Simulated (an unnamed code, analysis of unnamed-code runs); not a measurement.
# V_O (site 2) (+1) in a 96-atom cell of TiAl2O5 (Cmcm)

How does the lattice of TiAl2O5 (Cmcm) respond to V_O (site 2) at charge +1, and which states lie at the filling edge? The model is a cell of 96 host atoms with 1 O taken out.

Method: plane-wave PAW DFT, PBEsol; relaxation and single points of a defect supercell at fixed charge in a uniform background, in the unnamed code.

## 1. The starting structure

The cell holds 95 atoms: 12 Ti, 24 Al and 59 O. Cell: a = 10.812 Å, b = 10.030 Å, c = 9.641 Å, α = 90.0°, β = 90.0°, γ = 111.1°. It derives from TiAl2O5 (space group Cmcm). Nearest the centre at fractional (0.396, 0.688, 0.433): Al22 at 1.86 Å, Al54 at 1.86 Å, Al53 at 2.00 Å, Ti49 at 2.13 Å, O25 at 2.50 Å, O57 at 2.50 Å, O62 at 2.55 Å, O29 at 2.56 Å. The cell carries charge +1.

Screening for the image-charge correction: ε∞ = (4.04, 4.01, 4.42), ε0 = (10.47, 9.50, 23.16), from a response run on this crystal (DFPT, PBEsol) at that run's own cell.

The cell's shortest repeat is 9.6 Å.

Spin is on, and the cell's moment is fixed at 1 μB.

## 2. Geometry, PBEsol

Each atom starts 0.03 Å or so off its site in a random direction. Forces are taken at the zone centre alone. The cell holds 1 electron fewer than the neutral one, with a uniform background that keeps it neutral on the whole. The electron count is odd, so at least one spin is unpaired; this run locks the moment at 1 μB.

The input, qp1_M1.relax_smeared/input.yaml:

```yaml
crystal:
  lattice:
    - [-3.60384442, 0.0, 0.0]
    - [1.80192221, -4.68023233, 0.0]
    - [0.0, 0.0, 9.64149422]
  atoms:
    - { symbol: Ti, position: [0.31511455, 0.6302291, 0.25] }
    - { symbol: Ti, position: [0.68488545, 0.3697709, 0.75] }
    - { symbol: Al, position: [0.3592375, 0.71847499, 0.94385021] }
    - { symbol: Al, position: [0.6407625, 0.28152501, 0.05614979] }
    - { symbol: Al, position: [0.3592375, 0.71847499, 0.55614979] }
    - { symbol: Al, position: [0.6407625, 0.28152501, 0.44385021] }
    - { symbol: O, position: [0.18764941, 0.37529883, 0.06674334] }
    - { symbol: O, position: [0.81235059, 0.62470117, 0.93325666] }
    - { symbol: O, position: [0.81235059, 0.62470117, 0.56674334] }
    - { symbol: O, position: [0.18764941, 0.37529883, 0.43325666] }
    - { symbol: O, position: [0.4553213, 0.91064261, 0.11760341] }
    - { symbol: O, position: [0.5446787, 0.08935739, 0.88239659] }
    - { symbol: O, position: [0.7357844, 0.47156881, 0.25] }
    - { symbol: O, position: [0.2642156, 0.52843119, 0.75] }
    - { symbol: O, position: [0.4553213, 0.91064261, 0.38239659] }
    - { symbol: O, position: [0.5446787, 0.08935739, 0.61760341] }
  supercell: [3, 2, 1]
  defects: [{ vacancy: 57 }]
total_charge: 1
basis:
  ecutwfc: 420
  xc_grid: 2
hamiltonian:
  xc: pbesol
kpoints:
  mp_grid: { grid: [1, 1, 1] }
magnetization:
  spin_polarized: true
  initial_magnetization: 1
  spin_locking: { lock_magnetization: hard }
scf:
  occupations: { method: fermi_dirac, width: 0.01 }
  max_iter: 80
output:
  forces: true
  charged_corrections: { epsilon: [4.04, 4.01, 4.42], static_epsilon: [10.47, 9.5, 23.16] }
relax:
  f_tol: 0.01
  max_steps: 80
  random_displacement: { amplitude: 0.03, seed: 7 }
checkpoint:
  write: "../qp1_M1.relax_smeared.run"
  compress: false
  write_wavefunctions: true
  write_every: 100000
```

Launch:

```
> dft run input.yaml --threads 4 --pin off --max-ram 7536MiB --backend cpu --events-out ev --progress --plain --runs-dir out
```

Numbers of over 12 decimals in the logs are rounded to 6 here.

What it wrote:

```text
[... repeated set-up lines and file paths are left out, and long positions are rounded to six places ...]
Engine: dft, x86_64-unknown-linux-gnu
Pseudopotentials: kind: paw
Pseudopotential: Ti, paw, valence charge 12, recommended cutoff 420 eV (normal), Ti.paw
Pseudopotential: Al, paw, valence charge 3, recommended cutoff 420 eV (normal), Al.paw
Pseudopotential: O, paw, valence charge 6, recommended cutoff 420 eV (normal), O.paw
Functional definition: PBEsol
  exchange = pbesol_x
  correlation = pbesol_c
Crystal: 95 atoms, lattice volume = 975.729 Å³
Basis set: ecut = 420 eV, 19047 PW (Γ), exchange–correlation on 150×144×144 points (8 copies of the dense FFT grid, shifted against one another)
Bands: 380, of which v1, the nominal top of the filled ones, is band 285 counted from 1 (284 counted from 0)
Symmetry: 1 space group operations
k-points: 1
Non-local potential: Ti, projectors of the file, l = 0: 3, l = 1: 2, l = 2: 3, l = 3: 1
Non-local potential: Al, projectors of the file, l = 0: 2, l = 1: 2, l = 2: 1
Non-local potential: O, projectors of the file, l = 0: 2, l = 1: 2, l = 2: 1
PAW form: soft (Blöchl's): semilocal exchange-correlation on the pseudo side does not see the compensation charge
PAW frozen core: Ti, regenerated for the run's functional, and the local potential with it (the file was generated under x = pbe(κ = 0.804, μ = 0.219515), c = pbe(β = 0.066725))
PAW frozen core: Al, regenerated for the run's functional, and the local potential with it (the file was generated under x = pbe(κ = 0.804, μ = 0.219515), c = pbe(β = 0.066725))
PAW frozen core: O, regenerated for the run's functional, and the local potential with it (the file was generated under x = pbe(κ = 0.804, μ = 0.219515), c = pbe(β = 0.066725))
PAW one-centre angular grid: Ti, 590 points (default); XC on 64 Gauss nodes
PAW one-centre angular grid: Al, 110 points (default); XC on 64 Gauss nodes
PAW one-centre angular grid: O, 110 points (default); XC on 64 Gauss nodes
Initial density: superposition of atomic densities (chi_scale 0.1, normalization cell, long waves kept (reshape's long-wave potential 0.24 eV rms))
Starting moments: Σ|m| = 1 μB on 95 of 95 sites
Initial wavefunctions: pseudopotential atomic-orbital guess
Functional: x = pbesol(κ = 0.804, μ = 0.123457), c = pbesol(β = 0.046)
SCF iter   1: F=—  HF=-75544.100380 eV  |F-HF|=—  |Δ(HF+E_count)|=         —  Δρ=4.70e-2 (↑4.70e-2 ↓4.42e-2)  dr2=1.22e2  dr2_m=3.79e-1  M=1.000 μB ∫|m|=1.048 μB  β_m=0.30  ethr=3.10e-3  ⟨swp⟩=6.0  Hψ=3208  notcnv=0  defer=26
preconditioner: auto → Resta (q_TF=auto, 2.494 Å⁻¹)  ε∞=5.4  [insulator: Δε(μ)=0.171 eV  Ē_g=12.286 eV  σ=0.010 eV  W_gap=1.00  n_scr=250 (ndim 8)  ℏωp=25.9 eV  f_vac=0.000  D(μ)=0.04/eV (n_scr^D=0)  ε∞_Penn≈5.4]
spin=Collinear: Resta preconditioning applied to the charge; magnetization (m = ρ↑ − ρ↓) channel mixes plain (no charge-response kernel on spin).
SCF iter   2: F=—  HF=-75523.451016 eV  |F-HF|=—  |Δ(HF+E_count)|=    2.06e1  Δρ=2.77e-2 (↑2.74e-2 ↓2.77e-2)  dr2=3.96e1  dr2_m=6.93e-2  M=1.000 μB ∫|m|=1.030 μB  β_m=0.44  ethr=3.10e-3  ⟨swp⟩=2.0  Hψ=1441  notcnv=0  defer=171
SCF iter   3: F=—  HF=-75514.931380 eV  |F-HF|=—  |Δ(HF+E_count)|=    8.52e0  Δρ=1.93e-2 (↑1.93e-2 ↓1.90e-2)  dr2=1.79e1  dr2_m=1.26e-2  M=1.000 μB ∫|m|=1.031 μB  β_m=0.42  ethr=3.10e-3  ⟨swp⟩=3.0  Hψ=2060  notcnv=0  defer=183
SCF iter   4: F=—  HF=-75512.533038 eV  |F-HF|=—  |Δ(HF+E_count)|=    2.40e0  Δρ=8.33e-3 (↑8.33e-3 ↓8.32e-3)  dr2=1.91e0  dr2_m=2.91e-3  M=1.000 μB ∫|m|=1.043 μB  β_m=0.54  ethr=3.10e-3  ⟨swp⟩=3.0  Hψ=1735  notcnv=0  defer=181
SCF iter   5: F=—  HF=-75512.430310 eV  |F-HF|=—  |Δ(HF+E_count)|=   1.03e-1  Δρ=3.89e-3 (↑3.89e-3 ↓3.86e-3)  dr2=6.91e-1  dr2_m=2.93e-4  M=1.000 μB ∫|m|=1.037 μB  β_m=0.50  ethr=3.35e-4  ⟨swp⟩=5.5  Hψ=1148  notcnv=0  defer=181
SCF iter   6: F=—  HF=-75512.386105 eV  |F-HF|=—  |Δ(HF+E_count)|=   4.42e-2  Δρ=1.26e-3 (↑1.26e-3 ↓1.19e-3)  dr2=7.79e-2  dr2_m=2.30e-4  M=1.000 μB ∫|m|=1.044 μB  β_m=0.58  ethr=1.22e-4  ⟨swp⟩=3.5  Hψ=897  notcnv=0  defer=183
SCF iter   7: F=—  HF=-75512.420808 eV  |F-HF|=—  |Δ(HF+E_count)|=   3.47e-2  Δρ=6.00e-4 (↑6.00e-4 ↓5.96e-4)  dr2=1.97e-2  dr2_m=4.37e-5  M=1.000 μB ∫|m|=1.039 μB  β_m=0.76  ethr=1.37e-5  ⟨swp⟩=3.0  Hψ=1285  notcnv=0  defer=183
SCF iter   8: F=—  HF=-75512.441172 eV  |F-HF|=—  |Δ(HF+E_count)|=   2.04e-2  Δρ=4.23e-4 (↑4.20e-4 ↓4.23e-4)  dr2=7.95e-3  dr2_m=7.42e-6  M=1.000 μB ∫|m|=1.038 μB  β_m=0.71  ethr=3.47e-6  ⟨swp⟩=3.0  Hψ=1012  notcnv=0  defer=183
SCF iter   9: F=—  HF=-75512.442775 eV  |F-HF|=—  |Δ(HF+E_count)|=   1.60e-3  Δρ=1.99e-4 (↑1.99e-4 ↓1.85e-4)  dr2=1.77e-3  dr2_m=7.89e-6  M=1.000 μB ∫|m|=1.038 μB  β_m=0.70  ethr=1.40e-6  ⟨swp⟩=4.0  Hψ=1145  notcnv=0  defer=183
SCF iter  10: F=—  HF=-75512.444760 eV  |F-HF|=—  |Δ(HF+E_count)|=   1.99e-3  Δρ=1.01e-4 (↑1.01e-4 ↓8.92e-5)  dr2=3.95e-4  dr2_m=3.73e-6  M=1.000 μB ∫|m|=1.038 μB  β_m=0.65  ethr=3.12e-7  ⟨swp⟩=2.0  Hψ=1327  notcnv=0  defer=183
SCF iter  11: F=—  HF=-75512.444814 eV  |F-HF|=—  |Δ(HF+E_count)|=   5.31e-5  Δρ=3.53e-5 (↑3.38e-5 ↓3.53e-5)  dr2=4.40e-5  dr2_m=9.31e-7  M=1.000 μB ∫|m|=1.038 μB  β_m=0.67  ethr=6.95e-8  ⟨swp⟩=2.0  Hψ=1146  notcnv=0  defer=183
SCF iter  12: F=—  HF=-75512.444828 eV  |F-HF|=—  |Δ(HF+E_count)|=   1.41e-5  Δρ=2.13e-5 (↑2.13e-5 ↓1.74e-5)  dr2=1.41e-5  dr2_m=2.20e-7  M=1.000 μB ∫|m|=1.038 μB  β_m=0.69  ethr=7.73e-9  ⟨swp⟩=2.0  Hψ=1122  notcnv=0  defer=183
SCF iter  13: F=-75512.444836 eV  HF=-75512.444835 eV  |F-HF|=9.74e-7  |Δ(HF+E_count)|=   7.05e-6  Δρ=6.45e-6 (↑5.83e-6 ↓6.45e-6)  dr2=1.86e-6  dr2_m=1.24e-8  M=1.000 μB ∫|m|=1.038 μB  ethr=4.39e-10  ⟨swp⟩=2.0  Hψ=2242  notcnv=0
SCF 1 converged in 13 iterations: F = -75512.444836 eV  dr2 = 1.86e-6
  greatest PAW one-centre occupation: 0.999 electrons in one spin orbital (limit 2), on the Ti atom at site 32 (counted from 0), in its partial waves of l = 0
relax step   1: F+E_penalty+E_count = -75512.44483560 eV  Δ(F+E_penalty+E_count) = +0.000e0 eV  max|allowed force component| = 2.468e0 eV/Å  Δτ_max = 0.0000 Å  (13 SCF iters, dr2 threshold 2.50e-6 eV, accepted)
[... the SCF cycles and remarks between the steps are left out from here to the last step ...]
relax step   2: F+E_penalty+E_count = -75513.68386933 eV  Δ(F+E_penalty+E_count) = -1.239e0 eV  max|allowed force component| = 1.072e0 eV/Å  Δτ_max = 0.0932 Å  (6 SCF iters, dr2 threshold 1.00e-4 eV, accepted)
relax step   3: F+E_penalty+E_count = -75514.18852013 eV  Δ(F+E_penalty+E_count) = -5.047e-1 eV  max|allowed force component| = 3.691e-1 eV/Å  Δτ_max = 0.1116 Å  (8 SCF iters, dr2 threshold 7.18e-5 eV, accepted)
relax step   4: F+E_penalty+E_count = -75514.20729321 eV  Δ(F+E_penalty+E_count) = -1.877e-2 eV  max|allowed force component| = 6.066e-2 eV/Å  Δτ_max = 0.0228 Å  (6 SCF iters, dr2 threshold 1.62e-5 eV, accepted)
relax step   5: F+E_penalty+E_count = -75514.20884682 eV  Δ(F+E_penalty+E_count) = -1.554e-3 eV  max|allowed force component| = 1.677e-2 eV/Å  Δτ_max = 0.0076 Å  (8 SCF iters, dr2 threshold 2.30e-7 eV, accepted)
SCF iter   1: F=—  HF=-75514.207316 eV  |F-HF|=—  |Δ(HF+E_count)|=         —  Δρ=6.67e-5 (↑6.67e-5 ↓6.26e-5)  dr2=8.92e-5  dr2_m=3.02e-6  M=1.000 μB ∫|m|=1.059 μB  β_m=0.30  ethr=2.08e-7  ⟨swp⟩=4.0  Hψ=1768  notcnv=0  defer=173
SCF iter   2: F=—  HF=-75514.208942 eV  |F-HF|=—  |Δ(HF+E_count)|=   1.63e-3  Δρ=4.58e-5 (↑4.58e-5 ↓4.28e-5)  dr2=3.95e-5  dr2_m=1.63e-6  M=1.000 μB ∫|m|=1.059 μB  β_m=0.57  ethr=1.57e-8  ⟨swp⟩=1.5  Hψ=875  notcnv=0  defer=173
SCF iter   3: F=—  HF=-75514.208937 eV  |F-HF|=—  |Δ(HF+E_count)|=   5.26e-6  Δρ=1.57e-5 (↑1.57e-5 ↓1.47e-5)  dr2=8.51e-6  dr2_m=1.33e-7  M=1.000 μB ∫|m|=1.060 μB  β_m=0.54  ethr=6.94e-9  ⟨swp⟩=2.0  Hψ=1130  notcnv=0  defer=173
SCF iter   4: F=—  HF=-75514.208935 eV  |F-HF|=—  |Δ(HF+E_count)|=   1.14e-6  Δρ=4.61e-6 (↑4.61e-6 ↓4.49e-6)  dr2=8.57e-7  dr2_m=5.70e-9  M=1.000 μB ∫|m|=1.060 μB  β_m=0.59  ethr=1.50e-9  ⟨swp⟩=2.0  Hψ=993  notcnv=0  defer=173
SCF iter   5: F=—  HF=-75514.208935 eV  |F-HF|=—  |Δ(HF+E_count)|=   4.30e-8  Δρ=2.14e-6 (↑2.11e-6 ↓2.14e-6)  dr2=1.79e-7  dr2_m=1.22e-9  M=1.000 μB ∫|m|=1.060 μB  β_m=0.63  ethr=1.51e-10  ⟨swp⟩=2.0  Hψ=1104  notcnv=0  defer=173
iter 6 did not close the SCF: its close was put off for a magnetic moment that had not settled (scf_convergence_deferred on its scf_iter line)
SCF iter   6: F=-75514.208935 eV  HF=-75514.208935 eV  |F-HF|=7.42e-10  |Δ(HF+E_count)|=   1.85e-8  Δρ=9.29e-7 (↑9.29e-7 ↓8.25e-7)  dr2=2.70e-8  dr2_m=1.22e-9  M=1.000 μB ∫|m|=1.060 μB  β_m=0.67  ethr=1.76e-11  ⟨swp⟩=3.5  Hψ=1817  notcnv=0
SCF iter   7: F=-75514.208935 eV  HF=-75514.208935 eV  |F-HF|=4.37e-9  |Δ(HF+E_count)|=   1.10e-8  Δρ=5.15e-7 (↑4.88e-7 ↓5.15e-7)  dr2=1.03e-8  dr2_m=1.81e-10  M=1.000 μB ∫|m|=1.060 μB  ethr=4.74e-12  ⟨swp⟩=1.0  Hψ=1902  notcnv=0
SCF 6 converged in 7 iterations: F = -75514.208935 eV  dr2 = 1.03e-8
relax step   6: F+E_penalty+E_count = -75514.20893543 eV  Δ(F+E_penalty+E_count) = -8.861e-5 eV  max|allowed force component| = 5.075e-3 eV/Å  Δτ_max = 0.0020 Å  (7 SCF iters, accepted)
NSCF: frozen V_eff on 1 k-points
the band table was solved once a step of the walk had ended and its energy, with any forces and stress, was formed, with the checks that follow a solve (3238 applications of the Hamiltonian). They found nothing against the state; [...]
SCF converged after 7 iterations
Stability checked in part: among states of this total moment the steps that led to this state did not find it unstable. No probe was made; neither looks for a lower state of another moment (fixed_total_moment; see scf.lower_state_search)
Magnetization: 1.0000 μB (285.0000 up, 284.0000 down)
Absolute magnetization: 1.0621 μB (∫|ρ↑−ρ↓|, with the PAW one-centre terms)
Spin contamination: 0.0022 ħ² per cell (⟨S²⟩ above its minimum at these occupations)
Per-site moments (μB) at R_I (Å): [(0.011941, 0.756935), (0.00214942, 0.755006), (-1.5710327136978288e-6, 0.759689), [... 92 left out ...]
Free energy (F): -75514.208935 eV
Harris-Foulkes:  -75514.208935 eV  (|F-HF|=4.37e-9)
Internal energy: -75514.208935 eV  (E = F + TS)
E sigma→0 (E₀):  -75514.208935 eV
Fermi energy:    9.530211 (↑ 9.530781, ↓ 8.265245) eV
--- Per-component energies (eV) ---
  E_band       = -2829.923531
  E_kinetic    = 14341.760668
  E_local      = -36983.934963  (includes V_loc(G=0)·N_el)
  E_nonlocal   = 3115.728897
  E_hartree    = 14335.615692
  E_xc         = -6465.465182
  E_vxc        = -7756.501735  (∫ρ·V_xc dr)
  E_paw        = -32164.278546  (= ΣΔE_a)
  E_vpaw       = -4218.355684  (= ΣTr[D̂ρ^β])
  E_aug_tail   = 0.147925  (compensation charges beyond the density's cutoff)
  E_ewald      = -31697.997361
  E_core_change = 4.213935  (= ΣΔE_core)
  E_smearing   = -0.000000  (= −TS)
  E_closure    = 0.000000  (closes the sum)
  E_deformation_potential = 16.933712  (in the stress; not in F)
  Σ components = -75514.208935   (vs F -75514.208935, Δ=0.00e0)
--- Forces (eV/Å), atoms counted from 1 ---
  atom   1  Ti     0.00124053     0.00209864    -0.00124019
  atom   2  Ti    -0.00059074    -0.00013558    -0.00040953
  [... 19 atoms left out ...]
  atom  22  Al    -0.00202007    -0.00101765     0.00057265
  [... 2 atoms left out ...]
  atom  25  O     -0.00095187    -0.00065079     0.00049817
  [... 3 atoms left out ...]
  atom  29  O      0.00116776     0.00100401     0.00003726
  [... 2 atoms left out ...]
  atom  32  O     -0.00000594     0.00076969    -0.00133040
  [... 16 atoms left out ...]
  atom  49  Ti     0.00434729     0.00060503    -0.00277959
  [... 3 atoms left out ...]
  atom  53  Al    -0.00057991    -0.00140917    -0.00185489
  atom  54  Al    -0.00406485     0.00055971    -0.00035556
  [... 2 atoms left out ...]
  atom  57  O      0.00169577     0.00066209     0.00078907
  [... 2 atoms left out ...]
  atom  60  O      0.00496040     0.00202210     0.00179463
  [... 1 atom left out ...]
  atom  62  O     -0.00243818    -0.00417200     0.00388367
  [... 33 atoms left out ...]
  max |Σ_I F_I| component: 3.17e-5 eV/Å
--- Charged-cell corrections in eV (Makov–Payne, q = +1.000 e, ε = [10.470, 9.500, 23.160]) ---
  F (periodic)     = -75514.208935  (uncorrected; the corrections below are reported, never added to it)
  E_corr1          = +0.145203  (monopole, q²α_M/2ε̄L, of the cell on which ε is isotropic)
  F Makov-Payne    = -75514.063733  (F + E_corr1; no measured alignment; for a localised charge, not one spread in a band: unchecked)
  no potential alignment in this run, which stands beside a crystal: run the host's input off dft write-host-input, and read the two finished runs by dft place-levels (neither reads a slab, a wire or a sheet, whose cell leaves a vacuum)
--- Band table (eV) ---
  k-point 0 ↑: bands = ["-49.2609", "-49.2462", "-49.2437", "-49.2400", [... 372 left out ...] "17.3381", "17.3702", "17.5037", "17.5284"]
  k-point 0 ↓: bands = ["-49.2319", "-49.2275", "-49.2182", "-49.2145", [... 372 left out ...] "17.3694", "17.4034", "17.5436", "17.6185"]
--- Relaxed structure (6 steps of the walk, 6 accepted, 0 SCFs on fresh bases) ---
  F+E_penalty+E_count = -75514.20893543 eV   max|allowed force component| = 5.075e-3 eV/Å
  atoms:
    - { symbol: Ti, position: [0.104520, 0.312853, 0.248947] }
    - { symbol: Ti, position: [0.228134, 0.183655, 0.750089] }
    [... 19 atoms left out ...]
    - { symbol: Al, position: [0.202098, 0.636403, 0.442588] }
    [... 2 atoms left out ...]
    - { symbol: O, position: [0.275736, 0.803735, 0.557959] }
    [... 3 atoms left out ...]
    - { symbol: O, position: [0.247948, 0.731300, 0.260467] }
    [... 2 atoms left out ...]
    - { symbol: O, position: [0.184975, 0.543350, 0.615418] }
    [... 16 atoms left out ...]
    - { symbol: Ti, position: [0.439417, 0.818771, 0.245511] }
    [... 3 atoms left out ...]
    - { symbol: Al, position: [0.456859, 0.871657, 0.568292] }
    - { symbol: Al, position: [0.555244, 0.638034, 0.442264] }
    [... 2 atoms left out ...]
    - { symbol: O, position: [0.593816, 0.805439, 0.558206] }
    [... 2 atoms left out ...]
    - { symbol: O, position: [0.573530, 0.732674, 0.259598] }
    [... 1 atom left out ...]
    - { symbol: O, position: [0.482484, 0.949059, 0.387372] }
    [... 33 atoms left out ...]
```

Elapsed: 1.8 min, on 4 threads of Intel Xeon Platinum 8488C (Sapphire Rapids), shared host; peak memory 2.4 GiB; 6.9 min of CPU time.

Relaxation path:

| step | energy less that of the first step (eV) | largest force component (eV/Å) |
| --- | --- | --- |
| 1 | 0.0000 | 2.4677 |
| 2 | -1.2390 | 1.0715 |
| 3 | -1.7437 | 0.3691 |
| 4 | -1.7625 | 0.0607 |
| 5 | -1.7640 | 0.0168 |
| 6 | -1.7641 | 0.0051 |

The atoms that moved most (Å, from the sites as typed, ahead of the random displacement, the mean shift of all atoms taken out):

| atom | dx | dy | dz | length |
| --- | --- | --- | --- | --- |
| Al53 | 0.002 | -0.115 | 0.117 | 0.164 |
| O25 | -0.087 | 0.082 | -0.085 | 0.146 |
| O57 | 0.084 | 0.066 | -0.082 | 0.135 |
| O29 | -0.048 | 0.044 | 0.101 | 0.120 |
| Al22 | 0.106 | 0.042 | -0.012 | 0.115 |
| Al54 | -0.102 | 0.027 | -0.015 | 0.107 |
| O60 | 0.041 | 0.031 | 0.093 | 0.106 |
| Ti34 | 0.000 | -0.073 | 0.025 | 0.077 |

The largest force component ends at 0.0051 eV/Å, within the tolerance of 0.01 eV/Å. The energy fell by 1.76 eV, counted from the randomly displaced start.

The atoms nearest to the centre after the run:

| atom | distance (Å) |
| --- | --- |
| Al54 | 1.960 |
| Al22 | 1.972 |
| Al53 | 2.159 |
| Ti49 | 2.187 |
| O25 | 2.361 |
| O57 | 2.368 |
| O29 | 2.455 |
| O60 | 2.464 |
| O62 | 2.487 |

[end of part 1 of 2]

[Logs are printed without paths, hosts, clocks, repeated set-up lines and the standing remarks that a program may print on its own settings, such as how far it seeks lower states.]

[Hosts, paths, dates, database ids (printed as entryN), source tags and the programs' standing remarks are cut or masked in the printed files.]

[A defect's name tells the site on which it was built; relaxed atoms can leave that site.]

[For some hosts the program warned that the k-mesh of the response run may be too coarse for force constants and the static dielectric constant; such warnings are not shown here.]
